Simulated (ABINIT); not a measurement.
**BAs (F-43m): third-order response**

Aim: Raman and infrared lines of BAs (F-43m).

Method: DFT LDA, scalar-relativistic, plane waves, PseudoDojo norm-conserving pseudopotentials, in ABINIT 10.8.3.

This is a report of a sequence of runs, with most program output left out.

## Step 1: The structure

It takes space group F-43m (No. 216, cubic). Conventional cell: a = 4.777 Å, b = 4.777 Å, c = 4.777 Å, α = 90.00°, β = 90.00°, γ = 90.00°. Nearest to B lie 4 As at 2.07 Å. Nearest to As lie 4 B at 2.07 Å. Farther neighbours are not listed.

## Step 2: A probe with smearing

A first run with smearing and empty bands tells whether the crystal has a gap, which decides between fixed occupations and smearing later on.

probe.abi

```
# ground state
tolvrs 1.0d-08
prtden 1
prtwf 1

# basis, mesh and filling
ecut 34.0
ngkpt 6 6 6
nshiftk 1
shiftk 0.0 0.0 0.0
istwfk *1
occopt 7
tsmear 0.005
nband 15
nstep 100
diemac 9.0
prtebands 0
prtgsr 0

# cell and atoms
acell 6.383209678 6.383209678 6.383209678
rprim 
    -0.7071067812 0.0 0.7071067812
    0.0 0.7071067812 0.7071067812
    -0.7071067812 0.7071067812 0.0
ntypat 2
znucl 5 33
natom 2
typat 1 2
xred 
    0.0 0.0 0.0
    0.25 0.25 0.25
pp_dirpath "./pseudo"
pseudos "B.upf, As.upf"
```

Run with:

```
$ OMP_NUM_THREADS=1 mpirun -n 4 abinit probe.abi > probe.log
```

The job ended after 5.7 s (4 MPI ranks of Arm Neoverse V1, shared host).

This step gave:

```
volume per atom   : 13.63 Å³
pressure          : -21.32 GPa
gap on the k-mesh : 1.242 eV
```

A gap of 1.2 eV opens on this mesh, so the crystal is taken as an insulator; the printed pressure holds the stress of the finite basis too.

## Step 3: Relaxation

The harmonic expansion needs vanishing forces, and a free crystal bears no stress, so cell and atoms are brought to rest. Stress is more sensitive to the basis than forces are: the last 3 Ha under the cutoff are smoothed with ecutsm, and the cutoff is raised above that of the later runs.

relax.abi

```
# relaxation
ionmov 2
optcell 2
dilatmx 1.08
ntime 40
tolmxf 1.0d-05
tolvrs 1.0d-14
prtwf 0
prtden 0
chksymtnons 0

# basis, mesh and filling
ecut 42.0
ecutsm 3.0
ngkpt 10 10 10
nshiftk 1
shiftk 0.0 0.0 0.0
istwfk *1
occopt 1
nband 9
nstep 100
diemac 9.0
prtebands 0
prtgsr 0

# cell and atoms
acell 6.383209678 6.383209678 6.383209678
rprim 
    -0.7071067812 0.0 0.7071067812
    0.0 0.7071067812 0.7071067812
    -0.7071067812 0.7071067812 0.0
ntypat 2
znucl 5 33
natom 2
typat 1 2
xred 
    0.0 0.0 0.0
    0.25 0.25 0.25
pp_dirpath "./pseudo"
pseudos "B.upf, As.upf"
```

Run with:

```
$ OMP_NUM_THREADS=1 mpirun -n 4 abinit relax.abi > relax.log
```

It took 74 s on 4 MPI ranks; 4.9 min of CPU time.

Relaxation path:

```
step  energy less that of the first step (eV)  largest force (eV/Å)  volume (Å³)
   1                                   0.0000                0.0000        27.25
   2                                  -0.0064                0.0000        26.93
   3                                  -0.0096                0.0000        26.48
   4                                  -0.0096                0.0000        26.49
```

```
conventional cell, symmetrised  before  after  change
                         a (Å)   4.777  4.732  -0.9 %
                         b (Å)   4.777  4.732  -0.9 %
                         c (Å)   4.777  4.732  -0.9 %
              volume (Å³/atom)   13.63  13.25  -2.8 %
```

Final coordinates:

```xyz
2
Lattice="-2.3660 0.0000 2.3660 0.0000 2.3660 2.3660 -2.3660 2.3660 0.0000" Properties=species:S:1:pos:R:3 pbc="T T T"
B     0.0000    0.0000    0.0000
As   -1.1830    1.1830    1.1830
```

Read from the output:

| Property | Result |
| --- | --- |
| volume per atom | 13.25 Å³ |
| pressure | -0.001678 GPa |

The volume changes by -2.8 % in this run and stands -2.8 % from the first cell.

## Step 4: Self-consistent run for the response

The response is built on these wavefunctions, so the potential is converged far more tightly than an energy would need. The mesh is shifted off Γ, since shifted meshes converge sums over the zone faster.

gs.abi

```
# ground state
tolvrs 1.0d-16
prtden 1
prtwf 1

# basis, mesh and filling
ecut 34.0
ngkpt 8 8 8
nshiftk 4
shiftk 
    0.5 0.5 0.5
    0.5 0.0 0.0
    0.0 0.5 0.0
    0.0 0.0 0.5
istwfk *1
occopt 1
nband 9
nstep 100
diemac 9.0
prtebands 0
prtgsr 0

# cell and atoms
acell 6.323209969 6.323209969 6.323209969
rprim 
    -0.7071067812 0.0 0.7071067812
    0.0 0.7071067812 0.7071067812
    -0.7071067812 0.7071067812 0.0
ntypat 2
znucl 5 33
natom 2
typat 1 2
xred 
    0.0 0.0 0.0
    0.25 0.25 0.25
pp_dirpath "./pseudo"
pseudos "B.upf, As.upf"
```

Run with:

```
$ OMP_NUM_THREADS=1 mpirun -n 4 abinit gs.abi > gs.log
```

Run time: 16 s. Hardware: 4 MPI ranks; 63 s of CPU time.

Read from the output:

* pressure: -17.91 GPa

The cell stands at -18 GPa: the relaxation ran with a smoothed and higher cutoff and on another k mesh. A stress of this size shows a cutoff too low for these files.

## Step 5: The gap at rest

Empty bands on the ground state's density check that the gap assumed so far is there in this cell.

gap.abi

```
# empty bands on the ground state's density
iscf -2
getden_filepath "gso_DEN"
tolwfr 1.0d-12
nbdbuf 2
prtwf 0

# basis, mesh and filling
ecut 34.0
ngkpt 12 12 12
nshiftk 1
shiftk 0.0 0.0 0.0
istwfk *1
occopt 1
nband 13
nstep 100
diemac 9.0
prtebands 0
prtgsr 0

# cell and atoms
acell 6.323209969 6.323209969 6.323209969
rprim 
    -0.7071067812 0.0 0.7071067812
    0.0 0.7071067812 0.7071067812
    -0.7071067812 0.7071067812 0.0
ntypat 2
znucl 5 33
natom 2
typat 1 2
xred 
    0.0 0.0 0.0
    0.25 0.25 0.25
pp_dirpath "./pseudo"
pseudos "B.upf, As.upf"
```

Run with:

```
$ OMP_NUM_THREADS=1 mpirun -n 4 abinit gap.abi > gap.log
```

The job ended after 11 s (4 MPI ranks).

This step gave:

```yaml
gap_on_the_k_mesh: 1.123 eV
```

In this cell the gap on the mesh is 1.1 eV, indirect (smallest direct 3.3 eV), so fixed occupations hold.

## Step 6: Linear response at Γ

The derivative of the wavefunctions by k comes first, since the response to a field is built on it; then the field and the displacements that symmetry doesn't supply are solved at q = 0. By the 2n+1 theorem the first-order wavefunctions also give third derivatives: Raman tensors and the non-linear susceptibility.

It reads the wavefunctions written in step 4.

dfpt_gamma.abi

```
ndtset 3

# common to the responses
getwfk_filepath "gso_WFK"
kptopt 2
nqpt 1
qpt 0.0 0.0 0.0
asr 0
chneut 0

# d/dk
rfelfd1 2
rfdir1 1 1 1
iscf1 -3
tolwfr1 1.0d-20

# displacements, field
rfphon2 1
rfatpol2 1 2
rfdir2 1 1 1
rfelfd2 3
getddk2 1
tolvrs2 1.0d-10
prepanl2 1
prtden2 1

# third order
optdriver3 5
getden_filepath3 "gso_DEN"
get1den3 2
get1wf3 2
getddk3 1
d3e_pert1_elfd3 1
d3e_pert1_phon3 1
d3e_pert1_atpol3 1 2
d3e_pert1_dir3 1 1 1
d3e_pert2_elfd3 1
d3e_pert2_dir3 1 1 1
d3e_pert3_elfd3 1
d3e_pert3_dir3 1 1 1
usepead3 1
tolvrs3 1.0d-10

# basis, mesh and filling
ecut 34.0
ngkpt 8 8 8
nshiftk 4
shiftk 
    0.5 0.5 0.5
    0.5 0.0 0.0
    0.0 0.5 0.0
    0.0 0.0 0.5
istwfk *1
occopt 1
nband 9
nstep 100
diemac 9.0
prtebands 0
prtgsr 0

# cell and atoms
acell 6.323209969 6.323209969 6.323209969
rprim 
    -0.7071067812 0.0 0.7071067812
    0.0 0.7071067812 0.7071067812
    -0.7071067812 0.7071067812 0.0
ntypat 2
znucl 5 33
natom 2
typat 1 2
xred 
    0.0 0.0 0.0
    0.25 0.25 0.25
pp_dirpath "./pseudo"
pseudos "B.upf, As.upf"
```

Run with:

```
$ OMP_NUM_THREADS=1 mpirun -n 4 abinit dfpt_gamma.abi > dfpt_gamma.log
```

The job ended after 24 min (4 MPI ranks).

Read from the output:

- miss of the charge sum rule: 0.001404 e
- largest acoustic frequency at the zone centre before the sum rule: 1.62 cm⁻¹
- highest optical zone-centre mode (no LO-TO term): 700.3 cm⁻¹
- lowest optical zone-centre mode: 700.3 cm⁻¹
- mean high-frequency dielectric constant: 9.594
- largest Born charge in size (third of the trace): 0.5331 e

Born charge (rows field, columns displacement), before the sum rule (e), principal values of the symmetric part by kind of site:

```
atom  atoms with these values      low   middle     high     mean
  B1                        1  -0.5317  -0.5317  -0.5317  -0.5317
 As2                        1   0.5331   0.5331   0.5331   0.5331
```

In full for As2:

```
0.5331 0.0000 0.0000
0.0000 0.5331 0.0000
0.0000 0.0000 0.5331
```

High-frequency dielectric tensor:

```
9.59 0.00 0.00
0.00 9.59 0.00
0.00 0.00 9.59
```

The acoustic modes at Γ come out as far as 1.6 cm⁻¹ from zero, where they should vanish, a small numerical error; the Born charges miss their sum rule by 0.0014 e, which is good.

## Step 7: Zone-centre analysis

anaddb reads the merged derivatives, imposes the acoustic sum rule and charge neutrality, and adds the LO-TO term along chosen directions.

anaddb.abi

```
ddb_filepath "gamma_DDB"
output_file "anaddb.abo"
outdata_prefix "anaddb"
asr 1
chneut 1
enunit 2
eivec 1
nph1l 1
qph1l 0.0 0.0 0.0 1.0
dieflag 1
nph2l 3
qph2l 
    1.0 0.0 0.0 0.0
    0.0 0.0 1.0 0.0
    1.0 1.0 1.0 0.0
nlflag 1
ramansr 1
alphon 1
prtmbm 1
```

mrgddb.in

```
gamma_DDB
merged
3
dfpt_gammao_DS2_DDB
dfpt_gammao_DS3_DDB
gso_DDB
```

Run with:

```
$ mrgddb < mrgddb.in > mrgddb.log
$ OMP_NUM_THREADS=1 anaddb anaddb.abi > anaddb.log
```

Wall time 0.78 s (1 thread).

Read from the output:

```
mean static dielectric constant      : 9.707
highest mode moved by the LO-TO term : 704.5 cm⁻¹
```

No LO-TO term; unit eigenvectors of the mass-weighted matrix, from anaddb's displacements. Modes at Γ, with each element's share of the kinetic energy:

```
mode  frequency (cm⁻¹)  symmetry  B %  As %
   1               0.0  acoustic   13    87
   2               0.0  acoustic   13    87
   3               0.0  acoustic   13    87
   4             700.3        T2   87    13
   5             700.3        T2   87    13
   6             700.3        T2   87    13
```

Displacements in mode 4 (700.3 cm⁻¹), the largest set to 1:
```
B1   0.00  0.00  1.00
As2  0.00  0.00 -0.14
```

Trace of the oscillator strength, degenerate modes summed. Infrared lines, with heights relative to the strongest:

```
position (cm⁻¹)  lines merged  IR intensity, relative
            700             3                     100
```

From anaddb's Raman susceptibilities, degenerate modes summed; transverse modes, the longitudinal lines of polar modes are not listed. Raman lines, with heights relative to the strongest:

```
position (cm⁻¹)  lines merged  Raman activity (Å⁴/amu), powder, relative
            700             3                                        100
```

Static dielectric tensor (ions relaxed, fixed cell):

```
9.71 0.00 0.00
0.00 9.71 0.00
0.00 0.00 9.71
```

Non-linear optical d (pm/V). Tensor:

```
field along  xx  yy  zz    yz    xz    xy
          x   0   0   0  14.6     0     0
          y   0   0   0     0  14.6     0
          z   0   0   0     0     0  14.6
```

The rule moves no optical mode by more than 0.1 cm⁻¹.

## Step 8: Sum rules set otherwise (asr 0)

Without the rule the raw error of the acoustic modes shows.

anaddb.abi: that of step 7 with these lines changed.

```diff
@@ -3,4 +3,4 @@
 outdata_prefix "anaddb"
-asr 1
-chneut 1
+asr 0
+chneut 0
 enunit 2
```

mrgddb.in is that of step 7.

It took 0.8 s on 1 thread.

Zone-centre frequencies as printed; negative means imaginary. Modes:

```
mode  frequency (cm⁻¹)
   1              1.62
   2              1.62
   3              1.62
   4             700.3
   5             700.3
   6             700.3
```

## Step 9: What came out

```json
{
  "space group after relaxation": "F-43m",
  "volume per atom": "13.2 Å³",
  "highest optical zone-centre mode (no LO-TO term)": "700.3 cm⁻¹",
  "highest mode moved by the LO-TO term": "704.5 cm⁻¹",
  "mean high-frequency dielectric constant": "9.59",
  "largest Born charge in size (third of the trace)": "0.533 e",
  "mean static dielectric constant": "9.71",
  "imaginary optical modes at the zone centre (no q mesh in this session)": "none"
}
```

The largest Raman activity of BAs (F-43m) lies at 700 cm⁻¹ and the strongest infrared line at 700 cm⁻¹ (transverse modes). At the LDA level the optical modes of BAs (F-43m) at the zone centre (no LO-TO term) lie at 700 cm⁻¹. The base run prints -18 GPa, mostly the error of a finite basis; the relaxation, with a smoothed and higher cutoff, had brought the cell to rest. An error of this size shows a cutoff that is short for these files. Along the directions run, the highest mode that the macroscopic field moves lies at 704 cm⁻¹. Lattice motion raises the mean dielectric constant from 9.594 to 9.707. The Raman intensities rest on static tensors of the transverse modes; green light lies near or above this gap, where resonance changes them. The Lyddane-Sachs-Teller relation holds: (ωLO/ωTO)² is 1.01 and ε₀/ε∞ is 1.01. These are harmonic frequencies at zero temperature: anharmonic shifts and linewidths and thermal expansion are left out.

[Host names and launcher messages were left out of these logs when they were recorded.]

[Logs are printed without paths, hosts, clocks, repeated set-up lines and the standing remarks that a program may print on its own settings, such as how far it seeks lower states.]

[Hosts, paths, dates, database ids (printed as entryN), source tags and the programs' standing remarks are cut or masked in the printed files.]
